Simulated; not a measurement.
# LiTaF6 (R-3): V_F-H, q = 0, part 2 of 2

Wanted: the geometry of V_F-H at charge 0 in LiTaF6 (R-3), and the states that it brings. We take a cell of 64 host atoms with 1 F taken out and 1 H put in.

Plane-wave PAW DFT, PBEsol; relaxation and single points of a defect supercell.

So far. Step 2 (Relaxation, PBEsol): Neighbours of the added atoms: H64: Ta57 1.82, Li25 2.14, F13 2.58 Å.

## Step 3: Levels and charges at this geometry

Level of this step: plane-wave PAW DFT, PBEsol; single point of a neutral defect supercell on the structure relaxed with PBEsol.

The relaxed structure is kept and the sampling changed to a 2×2×2 shifted mesh. This run also reports how far each state near the gap is spread.

The sampling is now a 2×2×2 shifted mesh.

File q0.point/input.yaml:

```yaml
crystal:
  checkpoint: "../q0.relax.run"
  host: checkpoint
basis:
  ecutwfc: 420
  xc_grid: 2
hamiltonian:
  xc: pbesol
kpoints:
  mp_grid: { grid: [2, 2, 2], shift: [0.5, 0.5, 0.5] }
scf:
  occupations: { method: fermi_dirac, width: 0.01 }
  max_iter: 80
output:
  forces: true
  eigenvalues: true
  charged_corrections:
    epsilon: 2.05
    static_epsilon: 6.02
    defect_position: [0.377305, 0.569513, 0.675165]
  eigenstates: { localisation: true }
  populations: true
  band_densities: [{ bands: [v1, v1] }, { bands: [c1, c1] }]
  write_density: true
  write_potential: true
  volumetric_format: npy
checkpoint:
  read: "../q0.relax.run"
  write: "../q0.point.run"
  compress: false
  write_wavefunctions: false
  write_every: 100000
```

Started as:

```console
dft run input.yaml --threads 4 --pin off --max-ram 6594MiB --backend cpu --events-out ev --progress --plain --runs-dir out
```

Numbers of over 12 decimals in the logs are rounded to 6 here.

The log of the run:

```text
[...]
crystal.checkpoint: the structure is that of <dir>, a `relax` run, at its step 6: its result, under pbesol at a charge of 0 e; 64 atoms read, 0 with a starting moment; crystal.structure_sha256 for this input is
[...]
Crystal: 64 atoms, lattice volume = 974.976 Å³
Basis set: ecut = 420 eV, 19063 PW (Γ), exchange–correlation on 150×150×150 points (8 copies of the dense FFT grid, shifted against one another)
Bands: 293, of which v1, the nominal top of the filled ones, is band 229 counted from 1 (228 counted from 0)
Symmetry: 1 space group operations
[...]
k-points: 4 of 8 (time reversal used)
[...]
Stability of the state it starts from, as read at its close in the unpolarized treatment: not read negative (Ritz values of 1 − χ₀K, real part plus size of imaginary part, from 1.1 to 1.5, by its mixing steps under no symmetry)
[...]
iter 1 solved again at ethr=4.10e-7 eV; its pass at ethr=3.10e-3 eV (dr2=1.88e-3 eV) is discarded
[...]
SCF iter   6: F=-117784.165133 eV  HF=-117784.165133 eV  |F-HF|=4.37e-9  |Δ(HF+E_count)|=   2.63e-8  Δρ=1.25e-6  dr2=1.64e-8  ethr=2.18e-11  ⟨swp⟩=8.8  Hψ=6368  notcnv=0
SCF 1 converged in 6 iterations: F = -117784.165133 eV  dr2 = 1.64e-8
[...]
SCF converged after 6 iterations
Free energy (F): -117784.165133 eV
[...]
Internal energy: -117784.165133 eV  (E = F + TS)
E sigma→0 (E₀):  -117784.165133 eV
Fermi energy:    3.221987 eV
[...]
--- Forces (eV/Å), atoms counted from 1 ---
  atom   1  Li    -0.00008809     0.00121637     0.00077393
  atom   2  Ta     0.00384207     0.00470600    -0.00239460
  [... 10 atoms left out ...]
  atom  13  F      0.00225208    -0.00355820    -0.00507861
  [... 5 atoms left out ...]
  atom  19  F     -0.00271881     0.00577989    -0.00765933
  [... 5 atoms left out ...]
  atom  25  Li     0.00062721     0.00149110    -0.00092013
  [... 1 atom left out ...]
  atom  27  F     -0.00631290     0.00244747    -0.00107926
  [... 1 atom left out ...]
  atom  29  F     -0.00347007    -0.00514391    -0.00014061
  [... 1 atom left out ...]
  atom  31  F     -0.00125193     0.00411343     0.00552650
  [... 13 atoms left out ...]
  atom  45  F      0.00257023    -0.00208366     0.00153979
  [... 9 atoms left out ...]
  atom  55  F      0.00366112     0.00568842     0.00195466
  [... 1 atom left out ...]
  atom  57  Ta    -0.01459898    -0.01292681     0.01853348
  [... 6 atoms left out ...]
  atom  64  H      0.00508533     0.00291556    -0.00422869
  max |Σ_I F_I| component: 4.33e-5 eV/Å
--- Band table (eV) ---
[...]
[... further k-points left out ...]
--- Löwdin populations: 64 sites ---
  site symbol       q [e]
     0     Li      2.2410
     1     Ta     10.9221
  [... 10 atoms left out ...]
    12      F      7.4194
  [... 5 atoms left out ...]
    18      F      7.4187
  [... 5 atoms left out ...]
    24     Li      2.2449
  [... 1 atom left out ...]
    26      F      7.4389
  [... 1 atom left out ...]
    28      F      7.4386
  [... 1 atom left out ...]
    30      F      7.4389
  [... 13 atoms left out ...]
    44      F      7.4195
  [... 9 atoms left out ...]
    54      F      7.4189
  [... 1 atom left out ...]
    56     Ta     11.0569
  [... 6 atoms left out ...]
    63      H      1.3514
  spilling = 0.003812 (of n_electrons = 458.000000)
--- Band densities, each state counted as filled ---
  window                                       electrons  max residual (eV)  cut levels
  bands: [v1, v1]                               2.000000             3.6e-9           0
  bands: [c1, c1]                               2.000000             3.4e-4           0
```

Elapsed: 74 s, on 4 threads of Arm Neoverse V2, shared host; peak memory 4.7 GiB.

Under PBEsol at a 2×2×2 shifted mesh the largest force component on this structure is 0.02 eV/Å.

From eigenstates.tsv, first k-point; energies on the run's zero. The participation number counts the atoms that a state is spread over, of 64; bands count from 0.

| spin | band | energy (eV) | occupation | participation | largest share on | share |
| --- | --- | --- | --- | --- | --- | --- |
| both | 223 | -1.099 | 2.00 | 22.3 | F35 | 0.08 |
| both | 224 | -1.085 | 2.00 | 17.6 | F16 | 0.06 |
| both | 225 | -1.069 | 2.00 | 25.5 | F4 | 0.06 |
| both | 226 | -1.066 | 2.00 | 30.7 | F4 | 0.05 |
| both | 227 | -1.058 | 2.00 | 21.2 | F61 | 0.06 |
| both | 228 | 1.258 | 2.00 | 2.1 | H64 | 0.68 |
| both | 229 | 5.183 | 0.00 | 2.9 | Ta57 | 0.57 |
| both | 230 | 5.184 | 0.00 | 2.8 | Ta57 | 0.57 |
| both | 231 | 5.334 | 0.00 | 13.8 | Ta26 | 0.15 |
| both | 232 | 5.345 | 0.00 | 14.1 | Ta33 | 0.18 |
| both | 233 | 5.346 | 0.00 | 16.2 | Ta26 | 0.11 |

Under PBEsol at the first k-point of a 2×2×2 shifted mesh, the highest filled state is spread over 2 of 64 atoms, and the lowest empty one, 3.92 eV above it, is spread over 3 of 64 atoms.

Valence electrons by atom (Löwdin), nearest atoms first, with the excess over far atoms of the same element, which can also hold differences between inequivalent host sites (the log counts sites from 0):

| atom | distance from the centre (Å) | electrons | excess |
| --- | --- | --- | --- |
| H64 | 0.53 | 1.351 | - |
| Ta57 | 2.02 | 11.057 | 0.135 |
| Li25 | 2.11 | 2.245 | 0.004 |
| F45 | 2.45 | 7.420 | -0.016 |
| F13 | 2.45 | 7.419 | -0.016 |
| F27 | 2.62 | 7.439 | 0.003 |
| F31 | 2.64 | 7.439 | 0.003 |
| F55 | 2.97 | 7.419 | -0.017 |

Smooth density of the highest filled band in the bc plane at fractional x = 0.377, through the centre, with atoms of F and H within 0.45 Å of it.

Ten steps, logarithmic in the rise over the least value, from '0' (0.00 × 1e-1 Å⁻³) to '9' (9.96 × 1e-1 Å⁻³), each cell a mean:
```
0000000000000000000000000000000
0000000000000000000100000000000
0000000000000000001210000000000
0000000000000000001210000000000
0000000000000000000000000000000
0000000000000011221100000000000
0000000000000013444321000000000
0000000000021014577653100000000
0000000000134203689975210021100
0000000000132101478986420011100
0000000000000000146775421000000
0000000000000000013444321000000
0000000000000000000012110000000
0000000000000000001210000000000
0000000000000000002430000000000
0000000000000000001210000000000
0000000000000000000000000000000
0000000000000000000000000000000
0000000000000000000000000000000
0000000000000000000000000000000
0000000000000000000000000000000
0000000000000000000000000000000
0000000000000000000000000000000
0000000000000000000000000000000
```
Columns run along b (11.1 Å), rows up along c (11.1 Å). Atoms in or near the plane, at fractional coordinates: F at (0.12, 0.38), F at (0.38, 0.12), F at (0.12, 0.12), F at (0.12, 0.88), F at (0.38, 0.62), F at (0.12, 0.63), F at (0.62, 0.39), F at (0.87, 0.12), F at (0.62, 0.13), F at (0.62, 0.88), F at (0.87, 0.62), H at (0.61, 0.62).

Smooth density of the lowest empty band in the bc plane at fractional x = 0.377, through the centre, with atoms of F and H within 0.45 Å of it.

Values in units of 1e-2 Å⁻³, 13 rows by 16 columns, each cell a mean:
```
0.0 0.0 0.0 0.0 0.0 0.0 0.0 0.0 0.0 0.0 0.0 0.0 0.0 0.0 0.0 0.0
0.0 0.0 0.0 0.0 0.0 0.0 0.0 0.0 0.0 0.1 0.2 0.0 0.0 0.0 0.0 0.0
0.0 0.0 0.0 0.0 0.0 0.0 0.0 0.1 0.0 0.0 0.0 0.0 0.0 0.0 0.0 0.0
0.0 0.0 0.0 0.0 0.0 0.2 0.2 0.4 0.4 0.1 0.0 0.0 0.0 0.0 0.0 0.0
0.0 0.0 0.0 0.0 0.3 3.0 6.6 1.3 2.6 0.5 0.1 0.0 0.0 0.1 0.1 0.0
0.1 0.0 0.0 0.0 0.1 1.3 1.6 1.0 9.8 7.4 1.5 0.3 0.0 0.0 0.0 0.0
0.0 0.0 0.0 0.0 0.0 0.0 0.1 0.2 2.1 7.0 3.4 0.8 0.1 0.0 0.0 0.0
0.0 0.0 0.0 0.0 0.0 0.0 0.0 0.1 0.2 4.1 7.0 0.3 0.1 0.0 0.0 0.0
0.0 0.0 0.0 0.0 0.0 0.0 0.0 0.0 0.1 4.4 5.8 0.3 0.0 0.0 0.0 0.0
0.0 0.0 0.0 0.0 0.0 0.0 0.0 0.0 0.0 0.2 0.4 0.1 0.0 0.0 0.0 0.0
0.0 0.0 0.0 0.0 0.0 0.0 0.0 0.0 0.0 0.0 0.0 0.0 0.0 0.0 0.0 0.0
0.0 0.0 0.0 0.0 0.0 0.0 0.0 0.0 0.0 0.0 0.1 0.0 0.0 0.0 0.0 0.0
0.1 0.0 0.0 0.0 0.0 0.0 0.0 0.0 0.1 0.2 0.0 0.0 0.0 0.0 0.0 0.0
```
Columns run along b (11.1 Å), rows up along c (11.1 Å). Atoms in or near the plane, at fractional coordinates: F at (0.12, 0.38), F at (0.38, 0.12), F at (0.12, 0.12), F at (0.12, 0.88), F at (0.38, 0.62), F at (0.12, 0.63), F at (0.62, 0.39), F at (0.87, 0.12), F at (0.62, 0.13), F at (0.62, 0.88), F at (0.87, 0.62), H at (0.61, 0.62).

Valence density in the bc plane at fractional x = 0.377, through the centre, with atoms of F and H within 0.45 Å of it. It is the smooth field of the valence electrons, not physical close to the nuclei.

Ten steps, logarithmic in the rise over the least value, from '0' (0 e/Å³) to '9' (11 e/Å³), each cell a mean:
```
2344210000000001244320000000001
2478631000000001357752000000000
1379963000000000258984100000000
0147874100000000026886200000000
0013443100000000002454210000000
0000111000000000000111100000000
1232100012321000111000011221000
2467520014675311123210013576311
2489952013799631235531002699742
2358973101489742234432001379863
2234553100135542222321100135643
2222221000001222222211000001222
2344210000000001244421000000001
2478631000000001258852000000000
1379963000000000158985200000000
0147874100000000025786310000000
0013443100000000001343210000000
0000111000000000000011100000000
1232100012221001233210011222100
2467521014675211357641013576411
2489962014799631369974112699742
2358974102589742247985201379863
2234553100145542223554200135543
2222221000001222222221100001222
```
Columns run along b (11.1 Å), rows up along c (11.1 Å). Atoms in or near the plane, at fractional coordinates: F at (0.12, 0.38), F at (0.38, 0.12), F at (0.12, 0.12), F at (0.12, 0.88), F at (0.38, 0.62), F at (0.12, 0.63), F at (0.62, 0.39), F at (0.87, 0.12), F at (0.62, 0.13), F at (0.62, 0.88), F at (0.87, 0.62), H at (0.61, 0.62).

## Step 4: Outcome

| Property | Result |
| --- | --- |
| charge | 0 |
| total moment | none, the run has no spin polarisation |
| energy gained in the first finished relaxation of this state as set up | 1.43 eV, from the start as set up |
| largest displacement from the places given at the start | 0.46 Å |
| atoms nearest to the centre | H 0.53, Ta 2.02, Li 2.11, F 2.45, F 2.45, F 2.62, F 2.64 Å |
| highest filled state at the first k-point | spread over 2 of 64 atoms |
| lowest empty state at the first k-point | 3.92 eV above it, spread over 3 of 64 atoms |

In words: At charge 0 the cell relaxes by 1.43 eV from its start (a figure that depends in part on that start) in its first finished relaxation; after the last one (PBEsol) atoms stand up to 0.46 Å from the places given at the start; at the first k-point the highest filled state is spread over 2 of 64 atoms and the lowest empty one lies 3.92 eV above it. The energy fell by 1.429 eV from the randomly displaced start; against the sites as typed, H64 ends farthest off, by 0.46 Å, once the mean shift is taken out. What this leaves open: PBEsol makes the gap too small and tends to spread out bound carriers; spin–orbit coupling, which can matter with heavy atoms, is left out.

[Logs are printed without paths, hosts, clocks, repeated set-up lines and the standing remarks that a program may print on its own settings, such as how far it seeks lower states.]

[Hosts, paths, dates, database ids (printed as entryN), source tags and the programs' standing remarks are cut or masked in the printed files.]

[A defect's name tells the site on which it was built; relaxed atoms can leave that site.]

[For some hosts the program warned that the k-mesh of the response run may be too coarse for force constants and the static dielectric constant; such warnings are not shown here.]
